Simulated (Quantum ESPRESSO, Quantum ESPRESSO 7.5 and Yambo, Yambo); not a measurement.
# SnS2 (Berndtite-2T): one start, several treatments of the self-energy

Wanted: the gap of SnS2 (Berndtite-2T) under several approximations, with cost.

Method: PBE and many-body steps on it, plane waves, in Quantum ESPRESSO 7.5 and Yambo 5.3.0.

The database entry behind the starting cell differs from later determinations by our own check (c about 0.5 % short), so it need not match the best structure at ambient conditions.

**1. Starting point**

It takes space group P-3m1 (No. 164, trigonal). Conventional cell: a = 3.639 Å, b = 3.639 Å, c = 5.868 Å, α = 90.00°, β = 90.00°, γ = 120.00°. Nearest to Sn lie 6 S at 2.56 Å. Nearest to S lie 3 Sn at 2.56 Å. Farther neighbours and most contacts between anions are not listed.

As a file:

```cif
data_structure
_symmetry_space_group_name_H-M 'P-3m1'
_symmetry_Int_Tables_number 164
_cell_length_a 3.6390
_cell_length_b 3.6390
_cell_length_c 5.8680
_cell_angle_alpha 90.000
_cell_angle_beta 90.000
_cell_angle_gamma 120.000
_cell_volume 67.30
loop_
_atom_site_label
_atom_site_type_symbol
_atom_site_symmetry_multiplicity
_atom_site_Wyckoff_symbol
_atom_site_fract_x
_atom_site_fract_y
_atom_site_fract_z
_atom_site_occupancy
Sn1 Sn 1 a 0.00000 0.00000 0.00000 1
S1 S 2 d 0.33333 0.66667 0.25000 1
```

The cell and positions come from the Crystallography Open Database and are kept as given unless a step says otherwise.

**2. Empty states on the mesh, 6×6×4 mesh, 217 bands**

This step: Quantum ESPRESSO 7.5; DFT, PBE, plane waves, norm-conserving pseudopotentials.

The sums over transitions need many empty states on a uniform mesh; this step solves for them.

Contents of pw.in:

```
&control
  calculation = 'nscf'
  prefix = 'x'
  outdir = 'o'
  pseudo_dir = 'pseudo'
/
&system
  ibrav = 0
  nat = 3
  ntyp = 2
  ecutwfc = 84.0
  nbnd = 217
  force_symmorphic = .true.
/
&electrons
  conv_thr = 1e-9
  electron_maxstep = 80
  diago_full_acc = .true.
  diago_thr_init = 5e-6
/
ATOMIC_SPECIES
  Sn 118.71 Sn.upf
  S 32.06 S.upf
CELL_PARAMETERS angstrom
  3.6390000000 -0.0000000000 0.0000000000
  -1.8195000000 3.1514664444 0.0000000000
  0.0000000000 0.0000000000 5.8680000000
ATOMIC_POSITIONS crystal
  Sn 0.0000000000 0.0000000000 0.0000000000
  S 0.3333333333 0.6666666667 0.2500000000
  S 0.6666666667 0.3333333333 0.7500000000
K_POINTS automatic
  6 6 4 0 0 0
```

The run is started by

```sh
$ OMP_NUM_THREADS=1 mpirun -n 8 pw.x -nk 4 -in pw.in > pw.out
```

The program printed:

```text
Program PWSCF v.7.5 starts

     This program is part of the open-source Quantum ESPRESSO suite
     for quantum simulation of materials; please cite
         "P. Giannozzi et al., J. Phys.:Condens. Matter 21 395502 (2009);
         "P. Giannozzi et al., J. Phys.:Condens. Matter 29 465901 (2017);
         "P. Giannozzi et al., J. Chem. Phys. 152 154105 (2020);
     in publications or presentations arising from this work. More details at

     Atomic positions and unit cell read from directory:
     o/x.save/

     Message from routine setup:
[...]
117.9010

          k = 0.0000 0.0000-0.3101 (  5900 PWs)   bands (ev):

[...]
52.2353  52.3344  52.3344  54.1516  54.1516  54.4842  55.1352  55.9137
     [... 16 further rows ...]
   114.7738 114.7738 114.8073 115.1768 115.1768 115.2605 115.7952 116.0633
   117.0809

          k = 0.0000 0.1925 0.0000 (  5881 PWs)   bands (ev):

     [... further k-points ...]

     highest occupied, lowest unoccupied level (ev):     7.5815    9.0421

     XML data file, pseudopotentials, collected wavefunctions

=------------------------------------------------------------------------------=
   JOB DONE.
=------------------------------------------------------------------------------=
```

The job ended after 40 s (8 MPI ranks of AMD EPYC 7R43, shared host; peak memory 0.93 GiB; 5.3 min of CPU time).

This step gave:

| Property | Result |
| --- | --- |
| gap | 1.461 eV |
| k of the valence top | 0, 0, 0 |
| k of the conduction bottom | 0, -0.5, 0.25 |
| least direct gap | 1.946 eV |
| k points computed | 24 |
| lowest point of the top converged band, above the valence top | 109.4994 eV |

On this mesh the gap is 1.461 eV.

The density comes from a self-consistent run that is not shown.

**3. Conversion and set-up**

This step: Yambo 5.3.0; conversion and set-up on PBE, plane waves, norm-conserving pseudopotentials.

The states are converted to the many-body program's format and the q mesh is built.

The run is started by

```sh
$ (cd o/x.save; p2y > p2y.log; mv SAVE ../..); yambo > setup.log
```

The program printed:

```text
 Yambo, version 5.3.0

 [02] CORE Variables Setup
 =========================

  [02.01] Unit cells
  ==================

  Cell kind             :  HCP
  Atoms in the cell     :  Sn  S
  number of Sn atoms    :  1
  number of S  atoms    :  2

  List of atomic masses
  Mass of Sn    :  118.7100
  Mass of S     :  32.06000

  List of atomic coordinates    : [cc]
  Sn1       :  0.000000  0.000000  0.000000  order 1
  S1       : -0.34384E-09   3.9703       2.7722      order 2
  S2       :  3.438357  1.985136  8.316685  order 3

[...]
Q [ 1]         [rlu]:  0.000000  0.000000  0.000000
 Q [ 2]         [rlu]:  0.000000  0.000000  0.250000
 Q [ 3]         [rlu]:  0.000000  0.000000 -0.500000
[...]
Q [ 8]         [rlu]: -0.28299E-16  0.33333      0.25000
 Q [ 9]         [rlu]: -0.28299E-16  0.33333     -0.50000
 Q [10]         [rlu]:  0.42449E-16 -0.50000       0.0000
     [... 12 further rows ...]
 Q [23]         [rlu]: -0.28299E-16  0.33333     -0.25000
 Q [24]         [rlu]: -0.166667  0.500000 -0.250000

  [03.01] X indexes
  =================

   [03.01.01] Sigma indexes
   ========================

 [06] Game Over & Game summary
```

**4. G0W0, Godby-Needs plasmon pole**

Now the one-shot GW correction: screening in the RPA, then the self-energy of the levels asked for.

This step: G0W0 on PBE, plane waves, norm-conserving pseudopotentials.

Contents of gw2.in:

```
HF_and_locXC
gw0
dyson
ppa
em1d
rim_cut
RandQpts= 1000000
RandGvec= 1 RL
EXXRLvcs= 84 Ry
VXCRLvcs= 336 Ry
Chimod= "HARTREE"
% BndsRnXp
 1 | 98 |
%
NGsBlkXp= 9 Ry
% LongDrXp
 1 | 1 | 1 |
%
% GbndRnge
 1 | 98 |
%
DysSolver= "n"
ExtendOut
PPAPntXp= 27.21138 eV
% QPkrange
 1 | 1 | 16 | 19 |
 11 | 11 | 16 | 19 |
%
```

The run is started by

```sh
$ OMP_NUM_THREADS=1 mpirun -n 8 yambo -F gw2.in -J gw2 -C gw2 > gw2.log
```

The program printed:

```text
 Yambo, version 5.3.0

 [02] CORE Variables Setup
 =========================

  [... cell, symmetries and grids as in the set-up ...]

  [02.05] Energies & Occupations
  ==============================

  [X] === General ===
  [X] Electronic Temperature                        :  0.000000  0.000000 [eV K]
  [X] Bosonic    Temperature                        :  0.000000  0.000000 [eV K]
  [X] Finite Temperature mode                       : no
  [X] El. density                                   :  0.50524E+24 [cm-3]
  [X] Fermi Level                                   :  7.581525 [eV]

  [X] === Gaps and Widths ===
  [X] Conduction Band Min                           :  1.460547 [eV]
  [X] Valence Band Max                              :  0.000000 [eV]
  [X] Filled Bands                                  :  17
  [X] Empty Bands                                   :   18  217
  [X] Direct Gap                                    :  1.945998 [eV]
  [X] Direct Gap localized at k                     :  11
  [X] Indirect Gap                                  :  1.460547 [eV]
  [X] Indirect Gap between kpts                     :   1  11
  [X] Last valence band width                       :  1.432691 [eV]
  [X] 1st conduction band width                     :  1.663301 [eV]

 [03] Transferred momenta grid and indexing
 ==========================================

 IBZ Q-points                                      :  24
 BZ  Q-points                                      :  144

 K/Q-points units:
 rlu = crystal or reduced units; cc = cartesian coordinates; iku = interal k-units

 Q [ 1]         [rlu]:  0.000000  0.000000  0.000000
 Q [ 2]         [rlu]:  0.000000  0.000000  0.250000
 Q [ 3]         [rlu]:  0.000000  0.000000 -0.500000
 Q [ 4]         [rlu]: -0.14150E-16  0.16667       0.0000
 Q [ 5]         [rlu]: -0.14150E-16  0.16667      0.25000
 Q [ 6]         [rlu]: -0.14150E-16  0.16667     -0.50000
 Q [ 7]         [rlu]: -0.28299E-16  0.33333       0.0000
 Q [ 8]         [rlu]: -0.28299E-16  0.33333      0.25000
 Q [ 9]         [rlu]: -0.28299E-16  0.33333     -0.50000
 Q [10]         [rlu]:  0.42449E-16 -0.50000       0.0000
     [... 12 further rows ...]
 Q [23]         [rlu]: -0.28299E-16  0.33333     -0.25000
 Q [24]         [rlu]: -0.166667  0.500000 -0.250000

 [04] Coloumb potential Random Integration (RIM)
 ===============================================

  [04.01] RIM initialization
  ==========================

  * Diagonal components only detected *

  8 x (sBL volume)        :  0.030345 [a.u.]
  sBZ random points       :  1000000
  Points outside the sBZ  :   7994252
  RL volume               :  0.546208 [a.u.]
  Integrated volume       :  0.546601 [a.u.]

  [04.02] RIM integrals
  =====================

  Gamma point sphere radius             :  0.056578 [a.u.]
  Points outside the sphere             :   799585
  [Int_sBZ(q=0) 1/q^2]*(Vol_sBZ)^(-1/3) =:  7.695732
                                 should be <:  7.795600

  Summary of Coulomb integrals for non-metallic bands |Q|[au] RIM/Bare

  Q [1] 0.100000E-4 0.987189 * Q [2] 0.141655 0.994503
  Q [4] 0.175840 1.082963 * Q [22] 0.225800 1.046350
  Q [5] 0.225800 1.044744 * Q [3] 0.283309 1.007194
  Q [13] 0.304563 1.028943 * Q [6] 0.333442 1.013090
  Q [14] 0.335894 1.021630 * Q [7] 0.351680 1.021793
  Q [23] 0.379137 1.017847 * Q [8] 0.379137 1.017330
[...]
Q [18] 0.544703 1.008181 * Q [11] 0.546207 1.009037
  Q [12] 0.598783 1.007100 * Q [19] 0.609127 1.007694
  Q [20] 0.625381 1.007025 * Q [21] 0.671788 1.005922

 [WARNING] [Xp] User bands 1-98 break level degeneracy

 [05] Dipoles
 ============

  [05.01] Setup: observables and procedures
  =========================================

  [WARNING] [x,Vnl] slows the Dipoles computation. To neglect it rename the ns.kb_pp file

 [06] Dynamic Dielectric Matrix (PPA)
 ====================================

 [SLK-Inversion]  Pools        :  2
 [SLK-Inversion]  BLACS grid   :  2  2

 [WR./gw2//ndb.pp]---------------------------------------------------------------
  Brillouin Zone Q/K grids (IBZ/BZ)                :   24  144   24  144
  RL vectors                                       :   7307 [WF]
  Coulomb cutoff potential                         : none
  Electronic Temperature                           :  0.000000 [K]
  Bosonic    Temperature                           :  0.000000 [K]
  PPA    diel. fun.  energies                      : Perdew, Burke & Ernzerhof(X)+Perdew, Burke & Ernzerhof(C)
  wavefunctions                                    : Perdew, Burke & Ernzerhof(X)+Perdew, Burke & Ernzerhof(C)
  Global Gauge                                     : length
  X matrix size                                    :  221
  X band range                                     :    1   98
  X e/h energy range                               : -1.000000 -1.000000 [eV]
  X Time ordering                                  : R
  X Hxc Kernel                                     : HARTREE
  X Drude frequency                                :  0.000000  0.000000
  X poles                                          :  100.0000 [o/o]
  RL vectors in the sum                            :   7307
  [r,Vnl] included                                 : yes
  Field direction                                  :  0.577350E-5  0.577350E-5  0.577350E-5
  BZ energy Double Grid                            : no
  BZ energy DbGd points                            : 0
  BZ Q point size factor                           : -1.000000
  X Optical Averaged directions                    : none

 [07] Local Exchange-Correlation + Non-Local Fock
 ================================================

 [VXC] Plane waves :   47183
 [EXS] Plane waves :   5895

 QP @ state[ 1 ] K range:  1  1
 QP @ state[ 1 ] b range:  16  19
 QP @ state[ 2 ] K range:  11  11
 QP @ state[ 2 ] b range:  16  19

 [xc] Functional : Perdew, Burke & Ernzerhof(X)+Perdew, Burke & Ernzerhof(C)
 [xc] LIBXC used to calculate xc functional
  PP Number of Atomic Species                      :  2
  NLCC RL compoments                               :   47183
  PP Number of Atomic Species                      :  2
  NLCC RL compoments                               :   47183

 [xc] E_xc :  -22.39318 [Ha]
      E_xc :  -44.78637 [Ry]

  Local XC kind (lXC) : Perdew, Burke & Ernzerhof(X)+Perdew, Burke & Ernzerhof(C)
  Non-Local XC kind (nlXC) : Hartree-Fock

  Corrections @ K [1] :  [eV]
 <16|nlXC|16> = -16.15252  0.96460E-17 <16|lXC|16> = -13.65703  0.000000
 <17|nlXC|17> = -16.29551  0.54443E-17 <17|lXC|17> = -13.51834 -0.47204E-16
 <18|nlXC|18> = -9.435944  0.56519E-18 <18|lXC|18> = -13.12503  0.000000
 <19|nlXC|19> = -6.686185 -0.90128E-18 <19|lXC|19> = -10.99499 -0.75527E-15

  Corrections @ K [11] :  [eV]
 <16|nlXC|16> = -15.93124  0.33800E-17 <16|lXC|16> = -12.98298  0.000000
 <17|nlXC|17> = -16.09175 -0.15421E-16 <17|lXC|17> = -13.46680  0.37763E-15
 <18|nlXC|18> = -9.125205  0.10762E-17 <18|lXC|18> = -12.61169 -0.23602E-16
 <19|nlXC|19> = -6.365579  0.17014E-17 <19|lXC|19> = -10.77225  0.000000

 [08] Dyson equation: Newton solver
 ==================================

  [08.01] G0W0 (W PPA)
  ====================

  [  GW  ] Bands range     :    1   98
  [GW/PPA] G damping       :  0.100000 [eV]

  QP @ state[ 1 ] K range:  1  1
  QP @ state[ 1 ] b range:  16  19
  QP @ state[ 2 ] K range:  11  11
  QP @ state[ 2 ] b range:  16  19

   Sc/G bands                                       :    1   98
   Sc/G damping                                     :  0.100000 ev
   Sc bands terminator                              : no
   Sx RL components                                 :   5895

   QP @ state[ 1 ] K range                          :  1  1
   QP @ state[ 1 ] b range                          :  16  19
   QP @ state[ 2 ] K range                          :  11  11
   QP @ state[ 2 ] b range                          :  16  19
   GF energies kind                                 : Perdew, Burke & Ernzerhof(X)+Perdew, Burke & Ernzerhof(C)
   GF WF`s kind                                     : Perdew, Burke & Ernzerhof(X)+Perdew, Burke & Ernzerhof(C)
   Xs energies kind                                 : Perdew, Burke & Ernzerhof(X)+Perdew, Burke & Ernzerhof(C)
   Xs WF`s kind                                     : Perdew, Burke & Ernzerhof(X)+Perdew, Burke & Ernzerhof(C)

 [11] Game Over & Game summary
```

This step gave:

```yaml
g0w0_gap_on_the_points_computed: 2.442 eV
starting_gap_on_the_mesh: 1.461 eV
k_of_the_valence_top: 0, 0, 0
k_of_the_conduction_bottom: 0, -0.5, 0.25
least_direct_g0w0_gap_on_the_computed_points: 2.895 eV
z_at_the_valence_top: 0.7724
z_at_the_conduction_bottom: 0.8005
```

The gap on the mesh goes from 1.46 eV to 2.44 eV, a correction of +0.98 eV.

(Continued in part 2 of 2.)

[Paths, hosts, dates, memory and timing lines, banners, echoed tables and standing remarks are left out of the program output.]

[Logs are printed without paths, hosts, clocks, repeated set-up lines and the standing remarks that a program may print on its own settings, such as how far it seeks lower states.]

[Runs of the session that timed out or met a known fault of the program may be left out.]

[Hosts, paths, dates, database ids (printed as entryN), source tags and the programs' standing remarks are cut or masked in the printed files.]
